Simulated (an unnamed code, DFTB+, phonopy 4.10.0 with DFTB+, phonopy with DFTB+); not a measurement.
# HfBe2 (P6/mmm): cheap methods against DFT phonons, part 2 of 4

Wanted: phonons of HfBe2 (P6/mmm) from tight binding beside DFT, with their cost.

unnamed code; DFT PBEsol, scalar-relativistic, plane waves, PAW (first level; the others are named where they enter).

So far. Step 2 (A first look): No gap opens on this mesh, so smearing is kept; the start stands at -2.5 GPa. Step 4 (Tight relaxation): The pressure is down to 0.006 GPa, small enough for phonons.

### 5. Reference phonons by linear response

Linear response needs no supercell and no finite shift, so it serves as the reference.

File input.yaml:

```yaml
crystal:
  lattice:
    - [3.7589677448, 2.9e-09, 0.0]
    - [-1.8794838749, 3.2553615575, 0.0]
    - [0.0, 0.0, 3.1449743005]
  atoms:
    - { symbol: Hf, position: [0.0, 0.0, 0.0] }
    - { symbol: Be, position: [0.3333333333, 0.6666666667, 0.5] }
    - { symbol: Be, position: [0.6666666667, 0.3333333333, 0.5] }
kpoints:
  mp_grid: { grid: [12, 12, 12] }
hamiltonian:
  xc: pbesol
scf:
  occupations: { method: methfessel_paxton, width: 0.15 }
output:
  eigenvalues: true
phonons:
  method: dfpt
  qmesh: [2, 2, 3]
  temperatures: { t_max: 1000, t_step: 50 }
  qpath:
    path:
      - [[0.0, 0.0, 0.0], [0.5, 0.0, 0.0], [0.33333333, 0.33333333, 0.0], [0.0, 0.0, 0.0], [0.0, 0.0, 0.5], [0.5, 0.0, 0.5], [0.33333333, 0.33333333, 0.5], [0.0, 0.0, 0.5]]
      - [[0.5, 0.0, 0.5], [0.5, 0.0, 0.0]]
      - [[0.33333333, 0.33333333, 0.5], [0.33333333, 0.33333333, 0.0]]
    npoints: 12
```

The run is started by

```console
> dft run input.yaml --threads 2 --pin off --max-ram 5120MiB --backend cpu --events-out ev --progress --plain --runs-dir out
```

Numbers of over 12 decimals in the logs are rounded to 6 here.

Log:

```text
Warning: phonons: the dynamical matrix that this run interpolates holds no multipole term above the dipole-dipole one, and a site of this crystal is no centre of inversion, so its interpolated transverse optical and acoustic branches and sound speeds can stay off near Gamma, and the density of states and the thermodynamics with them. What a run solves at a wave vector of phonons.qpoints, Gamma apart, where the deck admits one, is free of this, and under fd what a larger phonons.supercell samples
[...]
Crystal: 3 atoms, lattice volume = 38.484 Å³
Basis set: ecut = 420 eV, 755 PW (Γ), exchange–correlation on 54×54×48 points (8 copies of the dense FFT grid, shifted against one another)
Bands: 19, of which v1, the nominal top of the filled ones, is band 15 counted from 1 (14 counted from 0)
Symmetry: 24 space group operations
k-points: 133 of 1728
[...]
SCF iter   1: F=—  HF=-15779.223304 eV  |F-HF|=—  |Δ(HF+E_count)|=         —  Δρ=6.83e-3  dr2=2.83e-2  ethr=1.77e-3  ⟨swp⟩=5.0  Hψ=10667  notcnv=0
[...]
SCF iter   8: F=-15779.215152 eV  HF=-15779.215152 eV  |F-HF|=7.28e-12  |Δ(HF+E_count)|=  1.06e-10  S|Δr|=    0.00e0  Δρ=1.82e-7  dr2=9.42e-12  ethr=1.00e-12  ⟨swp⟩=4.8  Hψ=12322  notcnv=0
SCF 1 converged in 8 iterations: F = -15779.215152 eV  dr2 = 9.42e-12
[...]
SCF iter   1: F=—  HF=-15779.215151 eV  |F-HF|=—  |Δ(HF+E_count)|=         —  Δρ=3.08e-7  dr2=2.83e-11  ethr=1.16e-8  ⟨swp⟩=3.1  Hψ=17367  notcnv=0
eigensolver tolerance schedule: the retry pair's looser diagonalisation over-reported the residual by 122632.98 of it (diagonalisation noise at 0.85 of the residual, at the tolerance the schedule requests for it); recorded, not acted on — ethr = c·dr2/N_el stays at c = 1.0e-1
[...]
SCF iter   2: F=—  HF=-15779.215152 eV  |F-HF|=—  |Δ(HF+E_count)|=   8.12e-7  S|Δr|=    0.00e0  Δρ=2.39e-7  dr2=2.19e-11  ethr=1.00e-12  ⟨swp⟩=3.0  Hψ=5526  notcnv=0
SCF iter   3: F=-15779.215152 eV  HF=-15779.215152 eV  |F-HF|=9.09e-12  |Δ(HF+E_count)|=  1.46e-11  S|Δr|=    0.00e0  Δρ=1.00e-7  dr2=1.84e-12  ethr=1.00e-12  ⟨swp⟩=2.1  Hψ=6901  notcnv=0
SCF 2 converged in 3 iterations: F = -15779.215152 eV  dr2 = 1.84e-12
phonons: the bands overlap, so this run is a metal and interpolates without the dipole-dipole term. If the crystal is really an insulator or semiconductor, its LO-TO splitting is missing
NSCF: frozen V_eff on 133 k-points
[...]
DFPT response loops at q = (0, 0, 0) (fractional): preconditioner auto → Kerker (q_TF=auto, 2.617 Å⁻¹) (partly filled bands, converged f_vac=0.000); β = 1.00, the filter's whole step (`scf.mixing.beta` (0.50) is not read by the response loops under this deck's `scf.mixing.preconditioner`; to damp them name `kerker` or `kerker_dos`, under which they read `scf.mixing.beta`, and type it under 1.00, their step now; both keys bind the ground state too); Broyden in place of MSR1
[...]
SCF converged after 8 iterations
[...]
Free energy (F): -15779.215152 eV
[...]
Internal energy: -15779.214964 eV  (E = F + TS)
E sigma→0 (E₀):  -15779.215105 eV
Entropy (-TS):   -0.000188 eV (-0.063 meV/atom)
Fermi energy:    13.708549 eV
[...]
--- Band table (eV; the first three rows and the last of 133) ---
  k-point 0: bands = [... 11 lower, 5.6215, 12.6342, 12.6342, 13.2378, 17.6440, 18.3697, 18.3697, 19.4863]
  k-point 1: bands = [... 11 lower, 5.7470, 12.7300, 12.7300, 13.2167, 17.4485, 17.4485, 17.5072, 19.9138]
  k-point 2: bands = [... 11 lower, 6.1101, 13.0091, 13.0156, 13.0156, 16.3144, 16.3144, 17.4314, 19.8536]
  k-point 132: bands = [... 11 lower, 10.1363, 10.1363, 12.7121, 12.7121, 13.1018, 16.9849, 20.1646, 20.1646]
--- Phonons (Γ-DFPT): 4 representative perturbations + reference (Σ response iterations 12) ---
  ASR residual: 1.213e-4 → 0.000e0 eV/Å²; symmetrization residual: 5.551e-7 eV/Å²
  ASR residual per site (eV/Å²): 1.21e-4 1.73e-5 1.73e-5
  Γ frequencies (cm⁻¹): 0.00 0.00 0.00 368.21 389.90 389.90 453.81 627.58 627.58
--- Phonons (arbitrary-q DFPT): 4 irreducible q on the 2×2×3 mesh ---
  q = [0.0000, 0.0000, 0.0000] (star 1, of the zone-centre solve; hermiticity 1.21e-7, symmetrization 6.31e-9): -0.00 0.00 0.00 368.21 389.90 389.90 453.81 627.58 627.58
  q = [0.0000, 0.0000, 0.3333] (star 2, 4 solved perturbations in 1488 linear systems a pass and spin channel, the states on 516 of 1728 k-point pairs; hermiticity 3.18e-7, symmetrization 1.59e-7): 114.97 114.97 144.59 308.39 324.54 376.98 376.98 625.40 625.40
  q = [0.0000, -0.5000, 0.0000] (star 3, 6 solved perturbations on 301 of 1728 k-point pairs; hermiticity 1.08e-6, symmetrization 4.87e-8): 102.22 116.58 121.80 368.40 415.61 419.72 533.11 567.61 590.73
[...]
sum rule: each row above includes the acoustic sum rule's correction from the zone centre's row sums; it moved no ω² by more than (0.72 cm⁻¹)²
  mesh force constants: q→R imaginary residual 1.10e-16; ASR residual 1.213e-4 → 0.000e0 eV/Å²; symmetrization residual 1.599e-14 eV/Å²
  interpolated dispersion: 111 rows × 9 modes
  density of states and harmonic sums: on the 20×20×21 q-mesh, interpolated from the force constants of a 2×2×3 supercell (no non-analytic term)
  largest difference from the sums on the solved wave vectors: F 5.14e-2 eV, S 7.29e-5 and C_V 2.15e-5 eV/K
  zero-point energy: 0.192084 eV/cell   skipped modes (ω ≤ 0): 3   left out of the sums: 3.97e-5 of the cell's modes: C_V's classical limit lies that fraction below 3 k_B per atom; for a crystal, a wire or a layer, F and S can be off by more, and a phonons.interpolated_qmesh denser along its periods is the remedy for the sampling
```

Elapsed: 1.7 min, on 2 threads of AMD EPYC 9R45, shared host; peak memory 1.3 GiB.

Numbers from this step:

| Property | Result |
| --- | --- |
| sum-rule residual before enforcement | 1.21e-4 eV/Å² |
| lowest frequency on the path | 0 cm⁻¹ |
| share of modes beyond 3i cm⁻¹ on the dense interpolated mesh | 0 |
| mean frequency | 344.3 cm⁻¹ |
| Debye temperature (second moment) | 732 K |
| logarithmic mean frequency | 276.1 cm⁻¹ |
| highest optical zone-centre mode (no LO-TO term) | 627.6 cm⁻¹ |
| lowest optical zone-centre mode | 368.2 cm⁻¹ |
| lowest mode on the q mesh (acoustic ones at the zone centre apart) | 79.92 cm⁻¹ |
| zero-point energy per atom | 64.03 meV |
| heat capacity at 300 K | 19.3 J/(mol atoms K) |
| vibrational entropy at 300 K | 21.18 J/(mol atoms K) |

Frequencies (cm⁻¹) at each irreducible wavevector; negative means imaginary. Frequencies by wavevector:

```csv
q (fractions),star,mode 1,mode 2,mode 3,mode 4,mode 5,mode 6,mode 7,mode 8,mode 9
0 0 0,1,0,0,0,368.2,389.9,389.9,453.8,627.6,627.6
0 0 0.3333,2,115,115,144.6,308.4,324.5,377,377,625.4,625.4
0 -0.5 0,3,102.2,116.6,121.8,368.4,415.6,419.7,533.1,567.6,590.7
0 -0.5 0.3333,6,79.92,107.7,127,305.9,319.6,414.3,534.7,574.7,604.2
```

No LO-TO term; unit eigenvectors of the mass-weighted matrix. Modes at Γ, with each element's share of the kinetic energy:

```csv
mode,frequency (cm⁻¹),Hf %,Be %
1,0.0,91,9
2,0.0,91,9
3,0.0,91,9
4,368.2,9,91
5,389.9,9,91
6,389.9,9,91
7,453.8,0,100
8,627.6,0,100
9,627.6,0,100
```

Displacements in mode 4 (368.2 cm⁻¹), the largest set to 1:
```
Hf1  0.00  0.00 -0.10
Be2  0.00  0.00  1.00
Be3  0.00  0.00  1.00
```

Displacements in mode 5 (389.9 cm⁻¹), the largest set to 1:
```
Hf1  0.00 -0.10  0.00
Be2  0.00  1.00  0.00
Be3  0.00  1.00  0.00
```

The lowest mode on the 2×2×3 mesh, acoustic ones at Γ apart, lies at 80 cm⁻¹.

### 6. Displaced cells, DFTB+ GFN1-xTB

Moving one atom of a 2×2×3 supercell by 0.02 Å and reading all forces gives a row of force constants; symmetry keeps the number of cells small. Extended tight binding keeps a minimal basis and fitted matrix elements, to save cost against DFT; its parameters were fitted to molecules.

This step: GFN1-xTB tight binding, periodic (DFTB+ 25.1).

File forces.py:

```python
import os
import numpy as np
from ase.io import read, write
from ase.units import Rydberg
from ase.calculators.dftb import Dftb
from glob import glob

def calculator(label):
    return Dftb(label=label, directory=label, kpts={'size': (6, 6, 4), 'gamma': True}, Hamiltonian_='xTB', Hamiltonian_Method='GFN1-xTB', Hamiltonian_SCCTolerance=1e-8, Hamiltonian_MaxSCCIterations=200, Hamiltonian_Filling='Fermi { Temperature [K] = 1160 }', Hamiltonian_Mixer='Broyden { MixingParameter = 0.1 }')

forces = []
for name in sorted(glob('POSCAR-*')):
    atoms = read(name, format='vasp')
    atoms.calc = calculator(name.replace('POSCAR', 'disp'))
    forces.append(atoms.get_forces())
    print(name, 'energy', round(atoms.get_potential_energy(), 6), 'eV  largest force', round(float(abs(forces[-1]).max()), 5), 'eV/A', flush=True)
np.save('forces.npy', np.array(forces))
```

File POSCAR:

```
Hf Be
 1.0000000000000000
     3.7589677447517751    0.0000000028641471    0.0000000000000000
    -1.8794838748563116    3.2553615575292634    0.0000000000000000
     0.0000000000000000    0.0000000000000000    3.1449743004523705
 Hf  Be 
   1   2
Direct
 -0.0000000000000000  0.0000000000000000  0.0000000000000000
  0.3333333333333333  0.6666666666666666  0.5000000000000000
  0.6666666666666665  0.3333333333333333  0.5000000000000000
```

File displace.py:

```python
import phonopy
from phonopy.interface.calculator import read_crystal_structure, write_supercells_with_displacements
cell, info = read_crystal_structure('POSCAR', interface_mode='vasp')
ph = phonopy.Phonopy(cell, supercell_matrix=[2, 2, 3], primitive_matrix='P')
ph.generate_displacements(distance=0.02)
write_supercells_with_displacements('vasp', ph.supercell, ph.supercells_with_displacements)
ph.save('phonopy_disp.yaml')
print(len(ph.supercells_with_displacements), 'displaced supercells of', len(ph.supercell), 'atoms')
```

The run is started by

```console
> python displace.py
> OMP_NUM_THREADS=2 python forces.py
```

Log:

```text
POSCAR-001 energy -843.781369 eV  largest force 0.53397 eV/A
POSCAR-002 energy -843.78518 eV  largest force 0.14185 eV/A
```

The largest force components lie between 0.14 and 0.53 eV/Å.

### 7. Force constants by phonopy, DFTB+ GFN1-xTB

Forces over shifts give the constants, symmetry fills in the rest, and the drift of the forces is removed so that the acoustic modes vanish at Γ. Only wavevectors that fit the supercell are exact.

File phonons.py:

```python
import numpy as np
import phonopy

ph = phonopy.load('phonopy_disp.yaml', produce_fc=False, is_nac=False)
f = np.load('forces.npy')
ph.forces = f - f.mean(axis=1, keepdims=True)
ph.produce_force_constants()
ph.symmetrize_force_constants()
ph.run_mesh([2, 2, 3], is_gamma_center=True)
m = ph.get_mesh_dict()
for q, w, x in zip(m['qpoints'], m['weights'], m['frequencies']):
    print('q', np.round(q, 4), 'weight', w, 'THz', np.round(x, 3))
ph.run_mesh([15, 15, 15], is_gamma_center=True)
ph.run_thermal_properties(temperatures=[100, 300], cutoff_frequency=0.05)
for t, F, S, C in zip(*ph.thermal_properties.thermal_properties):
    print(f'T {t:.0f} K  F {F:.3f} kJ/mol  S {S:.3f} J/K/mol  Cv {C:.3f} J/K/mol')
```

The run is started by

```console
> python phonons.py
```

Log:

```text
<dir> DeprecationWarning: get_mesh_dict() is deprecated. Use the mesh property to access the Mesh result object; its qpoints, weights, frequencies, eigenvectors, and group_velocities attributes replace the dict keys.
  m = ph.get_mesh_dict()
q [0. 0. 0.] weight 1 THz [-0.    -0.     0.    11.236 11.236 15.282 18.016 18.376 18.376]
q [-0.5  0.   0. ] weight 3 THz [ 4.087  6.102  6.609 12.652 16.06  17.226 18.096 19.054 19.228]
q [0.     0.     0.3333] weight 2 THz [ 5.353  5.353  7.734 11.766 12.128 12.128 17.244 18.335 18.335]
q [-0.5     0.      0.3333] weight 6 THz [ 3.758  4.991  6.546 13.549 14.642 15.834 17.949 18.61  18.615]
T 100 K  F 22.401 kJ/mol  S 8.870 J/K/mol  Cv 16.889 J/K/mol
T 300 K  F 16.951 kJ/mol  S 45.719 J/K/mol  Cv 52.612 J/K/mol
```

Worked out from the results:

- mean frequency: 421.1 cm⁻¹
- Debye temperature (second moment): 856 K
- logarithmic mean frequency: 365.9 cm⁻¹
- highest optical zone-centre mode (no LO-TO term): 612.9 cm⁻¹
- lowest optical zone-centre mode: 374.8 cm⁻¹
- lowest mode on the q mesh (acoustic ones at the zone centre apart): 125.4 cm⁻¹
- zero-point energy per atom: 78.31 meV
- heat capacity at 300 K: 17.54 J/(mol atoms K)
- vibrational entropy at 300 K: 15.25 J/(mol atoms K)

No LO-TO term; unit eigenvectors of the mass-weighted matrix. Modes at Γ, with each element's share of the kinetic energy:

| mode | frequency (cm⁻¹) | Hf % | Be % |
| --- | --- | --- | --- |
| 1 | 0.0 | 91 | 9 |
| 2 | 0.0 | 91 | 9 |
| 3 | 0.0 | 91 | 9 |
| 4 | 374.8 | 9 | 91 |
| 5 | 374.8 | 9 | 91 |
| 6 | 509.7 | 9 | 91 |
| 7 | 600.9 | 0 | 100 |
| 8 | 612.9 | 0 | 100 |
| 9 | 612.9 | 0 | 100 |

Frequencies (cm⁻¹) at each irreducible wavevector; negative means imaginary. Frequencies by wavevector:

```
q (fractions)  star  mode 1  mode 2  mode 3  mode 4  mode 5  mode 6  mode 7  mode 8  mode 9
        0 0 0     1       0       0       0   374.8   374.8   509.8   600.9   612.9   612.9
     -0.5 0 0     3   136.3   203.5   220.4     422   535.7   574.6   603.6   635.6   641.4
   0 0 0.3333     2   178.6   178.6     258   392.5   404.5   404.5   575.2   611.6   611.6
-0.5 0 0.3333     6   125.4   166.5   218.4   451.9   488.4   528.2   598.7   620.8   620.9
```

Phonopy, no LO-TO term. The phonon branches at the labelled points (cm⁻¹):

| point | branch 1 | branch 2 | branch 3 | branch 4 | branch 5 | branch 6 | branch 7 | branch 8 | branch 9 |
| --- | --- | --- | --- | --- | --- | --- | --- | --- | --- |
| Γ | 0 | 0 | 0 | 375 | 375 | 510 | 601 | 613 | 613 |
| halfway | 99 | 156 | 157 | 398 | 477 | 519 | 591 | 628 | 641 |
| M | 136 | 204 | 220 | 422 | 536 | 575 | 604 | 636 | 641 |
| halfway | 152 | 196 | 226 | 457 | 541 | 570 | 594 | 617 | 660 |
| K | 179 | 179 | 232 | 498 | 556 | 556 | 594 | 594 | 670 |
| halfway | 115 | 167 | 174 | 417 | 492 | 522 | 588 | 636 | 641 |
| Γ | 0 | 0 | 0 | 375 | 375 | 510 | 601 | 613 | 613 |
| halfway | 150 | 150 | 230 | 393 | 393 | 472 | 546 | 612 | 612 |
| A | 201 | 201 | 287 | 292 | 417 | 417 | 601 | 611 | 611 |
| halfway | 154 | 188 | 250 | 373 | 439 | 497 | 579 | 613 | 622 |
| L | 83 | 174 | 216 | 462 | 464 | 536 | 588 | 610 | 614 |
| halfway | 96 | 158 | 212 | 476 | 484 | 529 | 580 | 594 | 630 |
| H | 124 | 124 | 208 | 505 | 505 | 513 | 576 | 576 | 638 |
| halfway | 146 | 179 | 242 | 393 | 452 | 509 | 572 | 618 | 620 |
| A | 201 | 201 | 287 | 292 | 417 | 417 | 601 | 611 | 611 |
| jump to L | 83 | 174 | 216 | 462 | 464 | 536 | 588 | 610 | 614 |
| halfway | 156 | 158 | 221 | 442 | 514 | 526 | 604 | 628 | 629 |
| M | 136 | 204 | 220 | 422 | 536 | 575 | 604 | 636 | 641 |
| jump to H | 124 | 124 | 208 | 505 | 505 | 513 | 576 | 576 | 638 |
| halfway | 157 | 157 | 220 | 505 | 518 | 518 | 596 | 596 | 654 |
| K | 179 | 179 | 232 | 498 | 556 | 556 | 594 | 594 | 670 |

The phonon branches as a text plot (rows in cm⁻¹):

```
    657 |    ** *******                                     *****
    629 | ********  ******         **** **********  ********
    601 |****  *****   ********************  **  ********** *****
    573 |    ****** ***     *  *    ** * ****  **        ***
    545 |    *********       **       ****   **     *   ***   ***
    517 |*****        ********       *    ***  *     ***   ***
    489 |   *     ***               *     ***** *    **       ***
    461 |  *     *   * *      *       ****   * * *  ***
    433 |      **     * *         *****       * ***    ****
    405 | *****        ***    ****   *         *   *
    377 |**              *****                  *
    349 |                           *
    321 |                       *  *             *
    293 |                        **               **
    265 |                      **  **           ***
    237 |        ****         *      **        *              ***
    210 |     ****   *       *   ***   ********   ************
    182 |    *    *****        ** *******      **** *  **     ***
    154 |   *   *** ** *    * *     *    **  ****    ****   **
    126 |  * ***      * *    *       *     ****      *   ***
     98 | ***          *    *         ** **         *
     70 |               **              *
     42 |**              ***
     14 |*                *
         Γ     M   K      Γ      A      L  H      A|L    M|H    K
```

The phonon density of states has structure finer than the step of the table below, so its rows give means over 20 cm⁻¹, whole bins alone (the curve runs from -10 to 700 cm⁻¹). Peaks (cm⁻¹: height): Be 525.8: 0.0347, 566.0: 0.0274, 624.0: 0.0545; Hf 159.7: 0.0398, 222.2: 0.0366.

Phonopy on the run's constants, 17x17x17 mesh, Gaussian sigma 5.1 cm-1. Table of phonon density of states by wavenumber; means over each step; values in 1/cm⁻¹/cell:

```
wavenumber (cm⁻¹)       Be       Hf
                0        0   2.3e-5
               20   3.3e-6   4.3e-5
               40   2.5e-5   2.9e-4
               60   4.5e-5   5.6e-4
               80   1.1e-4  0.00176
              100   1.9e-4  0.00517
              120   3.0e-4   0.0109
              140   4.0e-4   0.0219
              160   4.1e-4   0.0355
              180   1.9e-4   0.0217
              200   1.4e-4   0.0118
              220   3.3e-4   0.0277
              240   1.3e-4  0.00730
              260   5.0e-5  0.00230
              280   1.9e-5   7.0e-4
              300   1.9e-4   1.8e-5
              320   3.8e-4        0
              340   6.6e-4        0
              360   8.4e-4   3.4e-6
              380  0.00347   1.5e-4
              400  0.00786   2.3e-4
              420   0.0142   1.7e-4
              440   0.0176   1.2e-4
              460   0.0182   9.5e-5
              480   0.0156   9.4e-5
              500   0.0149   1.3e-4
              520   0.0284   3.9e-4
              540   0.0235   1.6e-4
              560   0.0214   1.3e-4
              580   0.0231   1.3e-4
              600   0.0177   7.0e-5
              620   0.0478   2.0e-4
              640   0.0343   2.3e-4
              660  0.00727   3.1e-5
              680   3.6e-4        0
```

Harmonic thermodynamic functions per atom, summed over the density of states scaled to three modes an atom; melting is ignored. Thermodynamic functions:

| T (K) | F_vib (meV/atom) | S (J/mol-atom/K) | C_V (J/mol-atom/K) |
| --- | --- | --- | --- |
| 0 | 78.31 | 0 | 0 |
| 50 | 78.25 | 0.536 | 1.708 |
| 100 | 77.39 | 2.965 | 5.632 |
| 200 | 71.2 | 9.093 | 12.71 |
| 300 | 58.54 | 15.25 | 17.54 |
| 400 | 39.84 | 20.7 | 20.2 |
| 500 | 15.9 | 25.39 | 21.71 |
| 600 | -12.55 | 29.43 | 22.61 |
| 700 | -44.93 | 32.96 | 23.19 |
| 800 | -80.74 | 36.09 | 23.58 |
| 900 | -119.6 | 38.88 | 23.86 |
| 1000 | -161.2 | 41.41 | 24.06 |

The top of the spectrum, reached at another wavevector, goes from 628 cm⁻¹ in the first level to 670 cm⁻¹ in the same cell, which was relaxed with PBEsol and not with GFN1-xTB.

[end of part 2 of 4]

[Host names and launcher messages were left out of these logs when they were recorded.]

[Logs are printed without paths, hosts, clocks, repeated set-up lines and the standing remarks that a program may print on its own settings, such as how far it seeks lower states.]

[Hosts, paths, dates, database ids (printed as entryN), source tags and the programs' standing remarks are cut or masked in the printed files.]
